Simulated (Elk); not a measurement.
# AlP (F-43m): optical spectra by all-electron TDDFT kernels and BSE, part 2 of 2

Aim: the absorption spectrum of AlP (F-43m) from independent particles, RPA, two TDDFT kernels and the Bethe-Salpeter equation.

Elk 11.2.3 (patched build); PBE with a scissors shift, linear response and BSE, all-electron APW+lo. Known limits of the many-body steps: not at the basis limit; coarse k mesh; bindings not settled in the k mesh.

So far. Step 8 (Adiabatic LDA kernel): ε(0) = 8.21, tallest peak 30.9 at 5.56 eV. Step 10 (BSE): ε(0) = 9.57, tallest peak 49.1 at 4.21 eV; lowest state 4.154 eV.

The database entry behind the starting cell differs from later determinations by our own check (0.1 to 0.3 % short, probably kX units), so it need not match the best structure at ambient conditions.

**11. BSE, triplet (no exchange term)**

Level of this step: Bethe-Salpeter equation on PBE with a scissors shift, all-electron APW+lo (Elk).

Input file elk.in:

```
tasks
  185
  186
  187

xctype
  20

rgkmax
  8.5

gmaxvr
  18.0

lmaxapw
  10

lmaxo
  8

nxlo
  2

lorbcnd
  .true.

autolinengy
  .true.

tshift
  .false.

ngridk
  4 4 4

vkloff
  0.05 0.15 0.25

nempty
  10

swidth
  0.00551

scissor
  0.03585

gmaxrf
  2.5

wplot
  266 100 0
  0.0 0.4895

optcomp
  1 1
  2 2
  3 3

nvbse
  3

ncbse
  3

hxbse
  .false.

sppath
  './'

avec
  -0.0000000000 5.1504485527 5.1504485527
  5.1504485527 -0.0000000000 5.1504485527
  5.1504485527 5.1504485527 -0.0000000000

atoms
  2
  'Al.in'
  1
  0.0000000000 0.0000000000 0.0000000000
  'P.in'
  1
  0.2500000000 0.2500000000 0.2500000000
```

Command:

```console
OMP_NUM_THREADS=4 elk > log
```

Numbers of over 12 decimals in the logs are rounded to 6 here.

Log:

```text
┌─────────────────────────────────┐
│ Elk code version 11.2.3 started │
└─────────────────────────────────┘

Info(readinput): the functional depends on the density's gradient
 muffin-tin radial points multiplied by    2.00000
 (not where nrmtscf is given)

┌────────────────────┐
│ Current task : 185 │
└────────────────────┘

Info(writehmlbse): setting up BSE Hamiltonian matrix
Info(hmldbse): 1 of 64 k-points
Info(hmldbse): 2 of 64 k-points
[... further progress lines ...]

Info(writehmlbse): BSE Hamiltonian matrix written to HMLBSE.OUT

┌────────────────────┐
│ Current task : 186 │
└────────────────────┘
Info(writeevbse): diagonalising the BSE Hamiltonian matrix

Info(writeevbse):
 BSE eigenvectors and eigenvalues written to EVBSE.OUT
 BSE eigenvalues written to EIGVAL_BSE.OUT

┌────────────────────┐
│ Current task : 187 │
└────────────────────┘

Info(dielectric_bse):
 dielectric tensor written to EPSILON_BSE_ij.OUT
 for components
  i = 1, j = 1
  i = 2, j = 2
  i = 3, j = 3

┌──────────────────┐
│ Elk code stopped │
└──────────────────┘
```

Elapsed: 21 s, on 4 threads of Arm Neoverse V2, shared host; peak memory 0.12 GiB; 82 s of CPU time.

The lowest triplet lies at 4.063 eV; without spin-orbit coupling triplets are dark, so no spectrum is read.

**12. BSE, no direct term**

Edit elk.in of step 11 so:

```diff
@@ -65,3 +65,3 @@
 
-hxbse
+hdbse
   .false.
```

Command:

```console
OMP_NUM_THREADS=4 elk > log
```

Log:

```text
┌─────────────────────────────────┐
│ Elk code version 11.2.3 started │
└─────────────────────────────────┘

Info(readinput): the functional depends on the density's gradient
 muffin-tin radial points multiplied by    2.00000
 (not where nrmtscf is given)

┌────────────────────┐
│ Current task : 185 │
└────────────────────┘

Info(writehmlbse): setting up BSE Hamiltonian matrix
Info(hmlxbse): 1 of 64 k-points
Info(hmlxbse): 2 of 64 k-points
[... further progress lines ...]

Info(writehmlbse): BSE Hamiltonian matrix written to HMLBSE.OUT

┌────────────────────┐
│ Current task : 186 │
└────────────────────┘
Info(writeevbse): diagonalising the BSE Hamiltonian matrix

Info(writeevbse):
 BSE eigenvectors and eigenvalues written to EVBSE.OUT
 BSE eigenvalues written to EIGVAL_BSE.OUT

┌────────────────────┐
│ Current task : 187 │
└────────────────────┘

Info(dielectric_bse):
 dielectric tensor written to EPSILON_BSE_ij.OUT
 for components
  i = 1, j = 1
  i = 2, j = 2
  i = 3, j = 3

┌──────────────────┐
│ Elk code stopped │
└──────────────────┘
```

It took 7.9 s on 4 threads; peak memory 0.12 GiB.

ε(0) = 7.93, tallest peak 30.7 at 5.66 eV; lowest state 4.585 eV.

**13. BSE, fewer transitions**

Edit elk.in of step 12 so:

```diff
@@ -60,9 +60,6 @@
 nvbse
-  3
+  2
 
 ncbse
-  3
-
-hdbse
-  .false.
+  2
```

Command:

```console
OMP_NUM_THREADS=4 elk > log
```

Log:

```text
┌─────────────────────────────────┐
│ Elk code version 11.2.3 started │
└─────────────────────────────────┘

Info(readinput): the functional depends on the density's gradient
 muffin-tin radial points multiplied by    2.00000
 (not where nrmtscf is given)

┌────────────────────┐
│ Current task : 185 │
└────────────────────┘

Info(writehmlbse): setting up BSE Hamiltonian matrix
Info(hmlxbse): 1 of 64 k-points
Info(hmlxbse): 2 of 64 k-points
[... further progress lines ...]

Info(writehmlbse): BSE Hamiltonian matrix written to HMLBSE.OUT

┌────────────────────┐
│ Current task : 186 │
└────────────────────┘
Info(writeevbse): diagonalising the BSE Hamiltonian matrix

Info(writeevbse):
 BSE eigenvectors and eigenvalues written to EVBSE.OUT
 BSE eigenvalues written to EIGVAL_BSE.OUT

┌────────────────────┐
│ Current task : 187 │
└────────────────────┘

Info(dielectric_bse):
 dielectric tensor written to EPSILON_BSE_ij.OUT
 for components
  i = 1, j = 1
  i = 2, j = 2
  i = 3, j = 3

┌──────────────────┐
│ Elk code stopped │
└──────────────────┘
```

Wall time 20 s (4 threads); peak memory 0.12 GiB; 86 s of CPU time.

ε(0) = 8.68, tallest peak 44.6 at 4.21 eV; lowest state 4.161 eV.

**14. BSE, beyond Tamm-Dancoff**

Edit elk.in of step 13 so:

```diff
@@ -60,6 +60,9 @@
 nvbse
-  2
+  3
 
 ncbse
-  2
+  3
+
+bsefull
+  .true.
```

Command:

```console
OMP_NUM_THREADS=4 elk > log
```

Log:

```text
┌─────────────────────────────────┐
│ Elk code version 11.2.3 started │
└─────────────────────────────────┘

Info(readinput): the functional depends on the density's gradient
 muffin-tin radial points multiplied by    2.00000
 (not where nrmtscf is given)

┌────────────────────┐
│ Current task : 185 │
└────────────────────┘

Info(writehmlbse): setting up BSE Hamiltonian matrix
Info(hmlxbse): 1 of 64 k-points
Info(hmlxbse): 2 of 64 k-points
[... further progress lines ...]

Info(writehmlbse): BSE Hamiltonian matrix written to HMLBSE.OUT

┌────────────────────┐
│ Current task : 186 │
└────────────────────┘
Info(writeevbse): diagonalising the BSE Hamiltonian matrix

Info(writeevbse):
 BSE eigenvectors and eigenvalues written to EVBSE.OUT
 BSE eigenvalues written to EIGVAL_BSE.OUT

┌────────────────────┐
│ Current task : 187 │
└────────────────────┘

Info(dielectric_bse):
 dielectric tensor written to EPSILON_BSE_ij.OUT
 for components
  i = 1, j = 1
  i = 2, j = 2
  i = 3, j = 3

┌──────────────────┐
│ Elk code stopped │
└──────────────────┘
```

Wall time 47 s (4 threads); peak memory 0.16 GiB; 2.9 min of CPU time.

ε(0) = 9.60, tallest peak 49.5 at 4.21 eV; lowest state 4.153 eV.

**15. BSE, another G cutoff than the screening file's**

Edit elk.in of step 14 so:

```diff
@@ -48,3 +48,3 @@
 gmaxrf
-  2.5
+  3.5
 
@@ -64,5 +64,2 @@
   3
-
-bsefull
-  .true.
```

Command:

```console
OMP_NUM_THREADS=4 elk > log
```

Log:

```text
Program received signal SIGSEGV: Segmentation fault - invalid memory reference.

Backtrace for this error:

┌─────────────────────────────────┐
│ Elk code version 11.2.3 started │
└─────────────────────────────────┘

Info(readinput): the functional depends on the density's gradient
 muffin-tin radial points multiplied by    2.00000
 (not where nrmtscf is given)

┌────────────────────┐
│ Current task : 185 │
└────────────────────┘

Info(writehmlbse): setting up BSE Hamiltonian matrix
Info(hmlxbse): 1 of 64 k-points
Info(hmlxbse): 2 of 64 k-points
[... further progress lines ...]

Error(getcfgq): the file is not of this copy's label : EPSINV.OUT
 make it anew with this program
```

It took 7.2 s on 4 threads; peak memory 0.12 GiB.

The run stopped with an error after 7.2 s.

The program's words: Error(getcfgq): the file is not of this copy's label : EPSINV.OUT make it anew with this program

The fault put into this input: another G cutoff than the screening file's.

**16. The spectra together**

All on the shifted 4×4×4 mesh, broadened by 0.15 eV. Times are wall times on 4 threads of Arm Neoverse V2, shared host, good to a factor of about two. BSE times leave out the screening step.

```
                          level  ε(0)  tallest peak (eV)  height  lowest state (eV)  binding (eV)   time
          independent particles  8.83               5.51    36.7                  -             -  1.1 s
          RPA with local fields  8.03               5.56    29.4                  -             -  2.4 s
               bootstrap kernel  8.75               4.76    38.3                  -             -  2.4 s
           adiabatic LDA kernel  8.21               5.56    30.9                  -             -  3.4 s
                            BSE  9.57               4.21    49.1              4.154         0.416   27 s
BSE, triplet (no exchange term)     -                  -       -              4.063         0.507   21 s
            BSE, no direct term  7.93               5.66    30.7              4.585        -0.015  7.9 s
         BSE, fewer transitions  8.68               4.21    44.6              4.161         0.409   20 s
       BSE, beyond Tamm-Dancoff  9.60               4.21    49.5              4.153         0.417   47 s
```

**17. Outcome**

```json
{
  "PBE gap": "1.57 eV",
  "TB09 gap": "2.38 eV (loop not fully converged; the shift rests on it)",
  "lowest exciton, BSE": "4.15 eV (not settled in the k mesh)",
  "kernel nearest to BSE": "bootstrap kernel"
}
```

**Reading.** Judged by the weight under ε₂ up to 1 eV above the direct gap, bootstrap kernel comes nearest to BSE (79 % of it); the others hold 70 % (independent particles), 61 % (adiabatic LDA kernel) and 59 % (RPA with local fields). BSE puts the lowest exciton at 4.15 eV, 0.42 eV under the least direct gap on this mesh; one mesh cell's Coulomb term is 0.37 eV, so the binding is not shown settled. Local fields lower ε(0) from 8.83 to 8.03. BSE gives 9.57 from its narrow window of bands, against 7.93 without the direct term. No kernel puts its tallest peak under the direct gap; smaller peaks under it are not judged by this test. The variant «triplet (no exchange term)» moves the lowest state by −0.091 eV. The variant «no direct term» moves the lowest state by +0.431 eV. The variant «fewer transitions» moves the lowest state by +0.007 eV. The variant «beyond Tamm-Dancoff» moves the lowest state by under 1 meV. The mesh is coarse, so peak shapes are jagged and only trends between levels carry over. The shifted mesh breaks the symmetry, so axes that should agree can differ.

[Paths, hosts, dates, memory and timing lines, banners, echoed tables and standing remarks are left out of the program output.]

[Logs are printed without paths, hosts, clocks, repeated set-up lines and the standing remarks that a program may print on its own settings, such as how far it seeks lower states.]

[Runs of the session that timed out or met a known fault of the program may be left out.]

[Hosts, paths, dates, database ids (printed as entryN), source tags and the programs' standing remarks are cut or masked in the printed files.]
